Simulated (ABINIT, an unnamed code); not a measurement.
# A GW chain in ABINIT: AlCl3 (C2/m), part 2 of 3

How does a plane-wave GW calculation on AlCl3 (C2/m) run from the first input to the gap?

ABINIT 10.8.3; PBEsol and many-body steps on it, plane waves. Known limits of the many-body steps: not at the basis limit; coarse k mesh.

So far. Step 2 (Ground state): The gap is indirect, with the least direct gap 0.08 eV higher.

**3. Bands along the symmetry lines**

Level of this step: DFT, PBEsol, plane waves, norm-conserving pseudopotentials (ABINIT).

The cheap functional maps the bands first; the places of the edges decide which points the dearer methods must see.

Input file run.abi:

```
acell 3*1.0 Angstrom
rprim 
  2.957000000000 -5.117000000000 0.000000000000
  2.957000000000 5.117000000000 0.000000000000
  -1.925331082300 0.000000000000 5.838750227900
ntypat 2
znucl 13 17
natom 8
typat 1 1 2 2 2 2 2 2
xred 
  0.833800000000 0.166200000000 0.000000000000
  0.166200000000 0.833800000000 0.000000000000
  0.069510000000 0.426890000000 0.775200000000
  0.573110000000 0.930490000000 0.224800000000
  0.930490000000 0.573110000000 0.224800000000
  0.426890000000 0.069510000000 0.775200000000
  0.214700000000 0.214700000000 0.226300000000
  0.785300000000 0.785300000000 0.773700000000
pp_dirpath "pseudos"
pseudos "Al.upf, Cl.upf"
ecut 25
iscf -2
irdden 1
kptopt 0
nkpt 26
kpt 
  0.00000000 0.00000000 0.00000000
  -0.12500000 0.12500000 0.00000000
  -0.25000000 0.25000000 0.00000000
  -0.37500000 0.37500000 0.00000000
  -0.50000000 0.50000000 0.00000000
  -0.50000000 0.50000000 0.12500000
  -0.50000000 0.50000000 0.25000000
  -0.50000000 0.50000000 0.37500000
  -0.50000000 0.50000000 0.50000000
  -0.37500000 0.37500000 0.50000000
  -0.25000000 0.25000000 0.50000000
  -0.12500000 0.12500000 0.50000000
  0.00000000 0.00000000 0.50000000
  0.00000000 0.00000000 0.37500000
  0.00000000 0.00000000 0.25000000
  0.00000000 0.00000000 0.12500000
  0.00000000 0.00000000 0.00000000
  -0.50000000 0.00000000 0.50000000
  -0.37500000 0.00000000 0.37500000
  -0.25000000 0.00000000 0.25000000
  -0.12500000 0.00000000 0.12500000
  0.00000000 0.00000000 0.00000000
  -0.12500000 0.00000000 0.00000000
  -0.25000000 0.00000000 0.00000000
  -0.37500000 0.00000000 0.00000000
  -0.50000000 0.00000000 0.00000000
istwfk *1
nband 31
nbdbuf 2
tolwfr 1e-08
nstep 40
prtwf 0
prtvol 0
indata_prefix "in"
outdata_prefix "out"
tmpdata_prefix "tmp"
```

Command:

```sh
> OMP_NUM_THREADS=1 mpirun -n 4 abinit run.abi > log
```

Numbers of over 12 decimals in the logs are rounded to 6 here.

The program printed:

```text
.Version 10.8.3 of ABINIT. v10.8.2 released Aug 2026.

 Symmetries : space group C2/m (# 12); Bravais mC (1-face-center monocl.)
[... echo of the input left out ...]
== DATASET  1 ==================================================================
-   mpi_nproc: 4, omp_nthreads: 1 (-1 if OMP is not activated)

--- !DatasetInfo
iteration_state: {dtset: 1, }
dimensions: {natom: 8, nkpt: 26, mband: 31, nsppol: 1, nspinor: 1, nspden: 1, mpw: 7153, }
cutoff_energies: {ecut:  25.0, pawecutdg:  -1.0, }
electrons: {nelect:   4.80000000E+01, charge:   0.00000000E+00, occopt:   1.00000000E+00, tsmear:   1.00000000E-02, }

 Real(R)+Recip(G) space primitive vectors, cartesian coordinates (Bohr,Bohr^-1):
 R(1)=  5.5879202 -9.6697286  0.0000000  G(1)=  0.0894787 -0.0517078  0.0295057
 R(2)=  5.5879202  9.6697286  0.0000000  G(2)=  0.0894787  0.0517078  0.0295057
 R(3)= -3.6383484  0.0000000 11.0336388  G(3)=  0.0000000  0.0000000  0.0906319
 Unit cell volume ucvol=  1.1923760E+03 bohr^3
 Angles (23,13,12)=  9.90147741E+01  9.90147741E+01  1.19954684E+02 degrees

 getcut: wavevector=  0.0000  0.0000  0.0000  ngfft=  54  54  54
         ecut(hartree)=     25.000   => boxcut(ratio)=   2.06506

--- Pseudopotential description ------------------------------------------------
- Al Generated using ONCVPSP code by D. R. Hamann
- 13.00000   3.00000  180301                  znucl, zion, pspdat
12 -116133 2 -1 1876                          pspcod,pspxc,lmax,lloc,mmax
     nproj     2     2     2
  pspatm : epsatm=    0.68509285
         --- l  ekb(1:nproj) -->
             0    5.834965    0.726662
             1    6.225605    0.924840
             2   -2.432733   -0.548689
 pspatm: atomic psp has been read  and splines computed

- Cl Generated using ONCVPSP code by D. R. Hamann
- 17.00000   7.00000  180301                  znucl, zion, pspdat
12 -116133 2 -1 1028                          pspcod,pspxc,lmax,lloc,mmax
     nproj     2     2     2
  pspatm : epsatm=    8.95520293
         --- l  ekb(1:nproj) -->
[...]
pspatm: atomic psp has been read  and splines computed

--------------------------------------------------------------------------------

================================================================================
 prteigrs : about to open file out_EIG
 Non-SCF case, kpt    1 (  0.00000  0.00000  0.00000), residuals and eigenvalues=
  7.79E-09  9.78E-09  9.37E-09  9.83E-09  4.36E-09  7.07E-09  8.71E-09  6.91E-09
  3.17E-09  5.35E-09  7.60E-09  4.86E-09  8.59E-09  5.27E-09  3.79E-09  4.07E-09
  6.02E-09  9.94E-09  4.50E-09  5.20E-09  5.16E-09  6.61E-09  7.74E-09  5.04E-09
  9.73E-09  6.17E-09  5.86E-09  4.71E-09  8.03E-09  1.14E-06  1.14E-04
 -5.1424E-01 -4.6789E-01 -4.6226E-01 -4.6174E-01 -4.5033E-01 -4.4981E-01
 -1.7560E-01 -1.3906E-01 -1.0622E-01 -1.0195E-01 -9.6392E-02 -8.4453E-02
 -7.9518E-02 -4.0783E-02 -2.2523E-02 -1.8291E-02 -1.4348E-02 -4.1972E-03
[...]
2.3942E-01  2.5679E-01  3.2147E-01  3.2265E-01  3.3791E-01  3.3925E-01
  3.4605E-01

--- !ResultsGS
iteration_state: {dtset: 1, }
comment   : Summary of ground state results
lattice_vectors:
- [  5.5879202,  -9.6697286,   0.0000000, ]
- [  5.5879202,   9.6697286,   0.0000000, ]
- [ -3.6383484,   0.0000000,  11.0336388, ]
lattice_lengths: [  11.16819,   11.16819,   11.61804, ]
lattice_angles: [ 99.015,  99.015, 119.955, ] # degrees, (23, 13, 12)
lattice_volume:   1.1923760E+03
convergence: {deltae:  0.000E+00, res2:  0.000E+00, residm:  9.988E-09, diffor:  0.000E+00, }
etotal    :  -1.03243324E+02
entropy   :   0.00000000E+00
fermie    :   3.29536247E-02
cartesian_stress_tensor: null
pressure_GPa: null
xred      :
- [  8.3380E-01,   1.6620E-01,   0.0000E+00, Al]
- [  1.6620E-01,   8.3380E-01,   0.0000E+00, Al]
- [  6.9510E-02,   4.2689E-01,   7.7520E-01, Cl]
- [  5.7311E-01,   9.3049E-01,   2.2480E-01, Cl]
- [  9.3049E-01,   5.7311E-01,   2.2480E-01, Cl]
- [  4.2689E-01,   6.9510E-02,   7.7520E-01, Cl]
- [  2.1470E-01,   2.1470E-01,   2.2630E-01, Cl]
- [  7.8530E-01,   7.8530E-01,   7.7370E-01, Cl]
cartesian_forces: null
force_length_stats: {min: null, max: null, mean: null, }

 Integrated electronic density in atomic spheres:
 ------------------------------------------------
 Atom  Sphere_radius  Integrated_density
[...]
================================================================================

 ----iterations are completed or convergence reached----

 Mean square residual over all n,k,spin=   66.588E-10; max=  99.878E-10
 reduced coordinates (array xred) for    8 atoms
[...]
0.214700000000      0.214700000000      0.226300000000
       0.785300000000      0.785300000000      0.773700000000

 cartesian coordinates (angstrom) at end:
    1      2.957000    -3.416109     0.000000
    2      2.957000     3.416109     0.000000
    3     -0.024662     1.828713     4.526199
[...]
7      0.834033     0.000000     1.321309
    8      3.154636     0.000000     4.517441
 length scales=  1.889726125908  1.889726125908  1.889726125908 bohr
              =  1.000000000000  1.000000000000  1.000000000000 angstroms
 prteigrs : about to open file out_EIG
 Eigenvalues (hartree) for nkpt=  26  k points:
 kpt#   1, nband= 31, wtk=  1.00000, kpt=  0.0000  0.0000  0.0000 (reduced coord)
[...]
kpt#   2, nband= 31, wtk=  1.00000, kpt= -0.1250  0.1250  0.0000 (reduced coord)
[...]
kpt#   3, nband= 31, wtk=  1.00000, kpt= -0.2500  0.2500  0.0000 (reduced coord)
[...]
kpt#  25, nband= 31, wtk=  1.00000, kpt= -0.3750  0.0000  0.0000 (reduced coord)
[...]
0.24187    0.25509    0.31812    0.32521    0.33398    0.34474    0.34776
 kpt#  26, nband= 31, wtk=  1.00000, kpt= -0.5000  0.0000  0.0000 (reduced coord)
[...]
-0.11159   -0.08969   -0.08170   -0.07847   -0.07095   -0.04072   -0.03047   -0.02574
  -0.01771   -0.01546    0.00078    0.00349    0.00550    0.00691    0.01917    0.02740
   0.23942    0.25679    0.32147    0.32265    0.33791    0.33925    0.34605

== END DATASET(S) ==============================================================
================================================================================

 -outvars: echo values of variables after computation  --------
            nband          31
             nkpt          26
          spgroup          12
 [... the other variables as echoed above ...]

 Calculation completed.
```

This step gave:

```yaml
gap: 5.152 eV
k_of_the_valence_top: -0.5, 0.5, 0
k_of_the_conduction_bottom: -0.5, 0, 0.5
least_direct_gap: 5.229 eV
```

The gap is 5.152 eV, as in the run before at this level.

The electronic bands at the labelled points (eV, zero at the top of the highest filled band):

```csv
point,band 21,band 22,band 23,band 24,band 25,band 26,band 27,band 28
Γ,-0.34,-0.23,-0.22,-0.19,5.37,5.49,6.98,7.93
halfway,-0.55,-0.41,-0.29,-0.12,5.47,5.88,7.57,7.62
Y,-0.67,-0.49,-0.36,0.00,5.23,6.10,7.29,7.53
halfway,-0.70,-0.66,-0.42,-0.16,5.40,6.07,7.65,7.76
M,-0.69,-0.63,-0.47,-0.30,5.54,6.04,7.64,7.85
halfway,-0.81,-0.51,-0.36,-0.31,5.63,6.15,7.54,7.84
A,-0.36,-0.31,-0.28,-0.28,5.51,6.16,7.07,7.88
halfway,-0.37,-0.36,-0.25,-0.24,5.48,5.79,7.01,8.08
Γ,-0.34,-0.23,-0.22,-0.19,5.37,5.49,6.98,7.93
jump to L2,-0.73,-0.42,-0.36,-0.19,5.15,6.04,7.27,7.54
halfway,-0.79,-0.37,-0.31,-0.20,5.41,5.91,7.51,7.75
Γ,-0.34,-0.23,-0.22,-0.19,5.37,5.49,6.98,7.93
halfway,-0.66,-0.44,-0.32,-0.17,5.69,5.88,7.57,7.76
V2,-0.75,-0.71,-0.38,-0.15,5.62,6.09,7.85,7.88
```

**4. Empty states on the mesh, 2×2×2 mesh, 605 bands**

The sums over transitions need many empty states on a uniform mesh; this step solves for them.

Input file run.abi:

```
acell 3*1.0 Angstrom
rprim 
  2.957000000000 -5.117000000000 0.000000000000
  2.957000000000 5.117000000000 0.000000000000
  -1.925331082300 0.000000000000 5.838750227900
ntypat 2
znucl 13 17
natom 8
typat 1 1 2 2 2 2 2 2
xred 
  0.833800000000 0.166200000000 0.000000000000
  0.166200000000 0.833800000000 0.000000000000
  0.069510000000 0.426890000000 0.775200000000
  0.573110000000 0.930490000000 0.224800000000
  0.930490000000 0.573110000000 0.224800000000
  0.426890000000 0.069510000000 0.775200000000
  0.214700000000 0.214700000000 0.226300000000
  0.785300000000 0.785300000000 0.773700000000
pp_dirpath "pseudos"
pseudos "Al.upf, Cl.upf"
ecut 25
ngkpt 2 2 2
nshiftk 1
shiftk 0 0 0
kptopt 1
chksymbreak 0
iscf -2
irdden 1
istwfk *1
nband 605
nbdbuf 54
tolwfr 1e-09
nstep 60
prtvol 0
indata_prefix "in"
outdata_prefix "out"
tmpdata_prefix "tmp"
```

The program printed:

```text
.Version 10.8.3 of ABINIT. v10.8.2 released Aug 2026.

 Symmetries : space group C2/m (# 12); Bravais mC (1-face-center monocl.)
[... echo of the input left out ...]
== DATASET  1 ==================================================================
-   mpi_nproc: 4, omp_nthreads: 1 (-1 if OMP is not activated)

--- !DatasetInfo
iteration_state: {dtset: 1, }
dimensions: {natom: 8, nkpt: 6, mband: 605, nsppol: 1, nspinor: 1, nspden: 1, mpw: 7136, }
cutoff_energies: {ecut:  25.0, pawecutdg:  -1.0, }
electrons: {nelect:   4.80000000E+01, charge:   0.00000000E+00, occopt:   1.00000000E+00, tsmear:   1.00000000E-02, }

 Real(R)+Recip(G) space primitive vectors, cartesian coordinates (Bohr,Bohr^-1):
 R(1)=  5.5879202 -9.6697286  0.0000000  G(1)=  0.0894787 -0.0517078  0.0295057
 R(2)=  5.5879202  9.6697286  0.0000000  G(2)=  0.0894787  0.0517078  0.0295057
 R(3)= -3.6383484  0.0000000 11.0336388  G(3)=  0.0000000  0.0000000  0.0906319
 Unit cell volume ucvol=  1.1923760E+03 bohr^3
 Angles (23,13,12)=  9.90147741E+01  9.90147741E+01  1.19954684E+02 degrees

 getcut: wavevector=  0.0000  0.0000  0.0000  ngfft=  54  54  54
         ecut(hartree)=     25.000   => boxcut(ratio)=   2.06506

--- Pseudopotential description ------------------------------------------------
- Al Generated using ONCVPSP code by D. R. Hamann
- 13.00000   3.00000  180301                  znucl, zion, pspdat
12 -116133 2 -1 1876                          pspcod,pspxc,lmax,lloc,mmax
     nproj     2     2     2
  pspatm : epsatm=    0.68509285
         --- l  ekb(1:nproj) -->
             0    5.834965    0.726662
             1    6.225605    0.924840
             2   -2.432733   -0.548689
 pspatm: atomic psp has been read  and splines computed

- Cl Generated using ONCVPSP code by D. R. Hamann
- 17.00000   7.00000  180301                  znucl, zion, pspdat
12 -116133 2 -1 1028                          pspcod,pspxc,lmax,lloc,mmax
     nproj     2     2     2
  pspatm : epsatm=    8.95520293
         --- l  ekb(1:nproj) -->
[...]
pspatm: atomic psp has been read  and splines computed

--------------------------------------------------------------------------------

================================================================================
 prteigrs : about to open file out_EIG
 Non-SCF case, kpt    1 (  0.00000  0.00000  0.00000), residuals and eigenvalues=
  8.82E-10  7.77E-10  6.04E-10  6.15E-10  8.39E-10  5.18E-10  4.80E-10  7.23E-10
  6.10E-10  7.64E-10  5.82E-10  5.96E-11  8.67E-10  7.79E-10  6.22E-11  6.84E-11
  4.43E-11  4.85E-11  8.97E-10  8.63E-10  5.64E-11  9.90E-10  5.05E-11  4.81E-11
[...]
3.00E-04  6.53E-04  2.63E-04  5.27E-04  5.88E-04
 -5.1424E-01 -4.6789E-01 -4.6226E-01 -4.6174E-01 -4.5033E-01 -4.4981E-01
 -1.7560E-01 -1.3906E-01 -1.0622E-01 -1.0195E-01 -9.6392E-02 -8.4453E-02
 -7.9518E-02 -4.0783E-02 -2.2523E-02 -1.8291E-02 -1.4348E-02 -4.1972E-03
[...]
4.3901E+00  4.3917E+00  4.3953E+00  4.4062E+00  4.4094E+00  4.4114E+00
  4.4154E+00  4.4216E+00  4.4261E+00  4.4290E+00  4.4339E+00  4.4402E+00
  4.4535E+00  4.4560E+00  4.4697E+00  4.4707E+00  4.4750E+00
 prteigrs : prtvol=0 or 1, do not print more k-points.

--- !ResultsGS
iteration_state: {dtset: 1, }
comment   : Summary of ground state results
lattice_vectors:
- [  5.5879202,  -9.6697286,   0.0000000, ]
- [  5.5879202,   9.6697286,   0.0000000, ]
- [ -3.6383484,   0.0000000,  11.0336388, ]
lattice_lengths: [  11.16819,   11.16819,   11.61804, ]
lattice_angles: [ 99.015,  99.015, 119.955, ] # degrees, (23, 13, 12)
lattice_volume:   1.1923760E+03
convergence: {deltae:  0.000E+00, res2:  0.000E+00, residm:  9.954E-10, diffor:  0.000E+00, }
etotal    :  -1.03243324E+02
entropy   :   0.00000000E+00
fermie    :   3.29536247E-02
cartesian_stress_tensor: null
pressure_GPa: null
xred      :
- [  8.3380E-01,   1.6620E-01,   0.0000E+00, Al]
- [  1.6620E-01,   8.3380E-01,   0.0000E+00, Al]
- [  6.9510E-02,   4.2689E-01,   7.7520E-01, Cl]
- [  5.7311E-01,   9.3049E-01,   2.2480E-01, Cl]
- [  9.3049E-01,   5.7311E-01,   2.2480E-01, Cl]
- [  4.2689E-01,   6.9510E-02,   7.7520E-01, Cl]
- [  2.1470E-01,   2.1470E-01,   2.2630E-01, Cl]
- [  7.8530E-01,   7.8530E-01,   7.7370E-01, Cl]
cartesian_forces: null
force_length_stats: {min: null, max: null, mean: null, }

 Integrated electronic density in atomic spheres:
 ------------------------------------------------
 Atom  Sphere_radius  Integrated_density
[...]
================================================================================

 ----iterations are completed or convergence reached----

 Mean square residual over all n,k,spin=   33.497E-11; max=  99.537E-11
 reduced coordinates (array xred) for    8 atoms
[...]
0.214700000000      0.214700000000      0.226300000000
       0.785300000000      0.785300000000      0.773700000000

 cartesian coordinates (angstrom) at end:
    1      2.957000    -3.416109     0.000000
    2      2.957000     3.416109     0.000000
    3     -0.024662     1.828713     4.526199
[...]
7      0.834033     0.000000     1.321309
    8      3.154636     0.000000     4.517441
 length scales=  1.889726125908  1.889726125908  1.889726125908 bohr
              =  1.000000000000  1.000000000000  1.000000000000 angstroms
 prteigrs : about to open file out_EIG
 Eigenvalues (hartree) for nkpt=   6  k points:
 kpt#   1, nband=605, wtk=  0.12500, kpt=  0.0000  0.0000  0.0000 (reduced coord)
[...]
4.36734    4.36773    4.37825    4.38589    4.39011    4.39169    4.39527    4.40623
   4.40936    4.41142    4.41536    4.42161    4.42611    4.42899    4.43395    4.44016
   4.45353    4.45596    4.46974    4.47073    4.47500
 prteigrs : prtvol=0 or 1, do not print more k-points.

== END DATASET(S) ==============================================================
================================================================================

 -outvars: echo values of variables after computation  --------
            nband         605
             nkpt           6
          spgroup          12
 [... the other variables as echoed above ...]

 Calculation completed.
```

Numbers from this step:

```yaml
gap: 5.152 eV
k_of_the_valence_top: 0.5, 0.5, 0
k_of_the_conduction_bottom: 0.5, 0, 0.5
least_direct_gap: 5.229 eV
k_points_computed: 6
lowest_point_of_the_top_converged_band_above_the_valence_top: 113.2181 eV
```

On this mesh the gap is 5.152 eV.

**5. Screening, 2×2×2 mesh, 551 bands, screening to 217.7 eV**

The RPA dielectric matrix is built and inverted for each q.

This step: RPA screening on PBEsol, plane waves, norm-conserving pseudopotentials.

run.abi, as its differences from that of step 4:

```diff
@@ -26,10 +26,11 @@
 chksymbreak 0
-iscf -2
-irdden 1
 istwfk *1
-nband 605
-nbdbuf 54
-tolwfr 1e-09
-nstep 60
-prtvol 0
+occopt 1
+irdwfk 1
+optdriver 3
+nband 551
+ecuteps 8
+inclvkb 2
+awtr 1
+symchi 1
 indata_prefix "in"
```

The program printed:

```text
.Version 10.8.3 of ABINIT. v10.8.2 released Aug 2026.

 Symmetries : space group C2/m (# 12); Bravais mC (1-face-center monocl.)
[... echo of the input left out ...]
== DATASET  1 ==================================================================
-   mpi_nproc: 4, omp_nthreads: 1 (-1 if OMP is not activated)

--- !DatasetInfo
iteration_state: {dtset: 1, }
dimensions: {natom: 8, nkpt: 6, mband: 551, nsppol: 1, nspinor: 1, nspden: 1, mpw: 7136, }
cutoff_energies: {ecut:  25.0, pawecutdg:  -1.0, }
electrons: {nelect:   4.80000000E+01, charge:   0.00000000E+00, occopt:   1.00000000E+00, tsmear:   1.00000000E-02, }

 SCREENING: Calculation of the susceptibility and dielectric matrices

 Based on a program developped by R.W. Godby, V. Olevano, G. Onida, and L. Reining.
 Incorporated in ABINIT by V. Olevano, G.-M. Rignanese, and M. Torrent.
.Using double precision arithmetic ; gwpc =  8

[... cell and pseudopotentials left out ...]
--------------------------------------------------------------------------------

 ==== K-mesh for the wavefunctions ====
 Number of points in the irreducible wedge :     6
[... list of points left out ...]
 Together with  4 symmetry operations and time-reversal symmetry
 yields     8 points in the full Brillouin Zone.

 ==== Q-mesh for the screening function ====
 Number of points in the irreducible wedge :     6
[... list of points left out ...]
 Together with  4 symmetry operations and time-reversal symmetry
 yields     8 points in the full Brillouin Zone.

 setmesh: FFT mesh size selected  =    36x   36x   40
          total number of points  =        51840

 vcoul_init : cutoff-mode = AUXILIARY_FUNCTION
 q-points for optical limit:   1
     1)      0.000010    0.000020    0.000030

- screening: taking advantage of time-reversal symmetry
- Maximum band index for partially occupied states nbvw = 24
- Remaining bands to be divided among processors   nbcw = 527
- Number of bands treated by each node ~131

 Number of electrons calculated from density =   48.0000; Expected =   48.0000
 average of density, n =  0.040256
 r_s =    1.8101
 omega_plasma =   19.3539 [eV]

 calculating chi0 at frequencies [eV] :
  1    0.000000E+00    0.000000E+00
  2    0.000000E+00    1.935395E+01

--------------------------------------------------------------------------------
  q-point number  1        q = ( 0.000000, 0.000000, 0.000000) [r.l.u.]
--------------------------------------------------------------------------------
[... chi0 elements left out ...]
 For q-point:  0.000010 0.000020 0.000030
  dielectric constant =   2.9116
  dielectric constant without local fields =   3.6684

  Average fulfillment of the sum rule on Im[epsilon] for q-point    1 :     84.42  [%]
[... wings left out ...]
  q-point number  2        q = ( 0.500000, 0.000000, 0.000000) [r.l.u.]
--------------------------------------------------------------------------------
[... chi0 elements left out ...]
  Average fulfillment of the sum rule on Im[epsilon] for q-point    2 :     85.48  [%]

 [... 4 further q-points ...]
```

This step gave:

| Quantity | Value |
| --- | --- |
| ε∞ with local fields, on this mesh, along the program's q direction | 2.912 |
| the same without local fields | 3.668 |
| plasma frequency | 19.35 eV |
| plane waves in the screening matrix | 1289 |

Local fields lower ε∞ by 21 %. On a Γ-centred mesh this coarse the value itself is usually too large, while a short band sum pulls it down.

(Part 2 of 3 ends here.)

[Paths, hosts, dates, memory and timing lines, banners, echoed tables and standing remarks are left out of the program output.]

[Logs are printed without paths, hosts, clocks, repeated set-up lines and the standing remarks that a program may print on its own settings, such as how far it seeks lower states.]

[Runs of the session that timed out or met a known fault of the program may be left out.]

[Hosts, paths, dates, database ids (printed as entryN), source tags and the programs' standing remarks are cut or masked in the printed files.]

[G0W0 gaps are taken among the corrected bands and points alone; a level outside them can change the order at an edge.]

[Where the unnamed code stands beside ABINIT at settings called matched, ABINIT's density can come from a denser mesh and the files from another edition; pairs whose starting gaps differed by over 0.03 eV were left out, so agreement reads better than it is.]
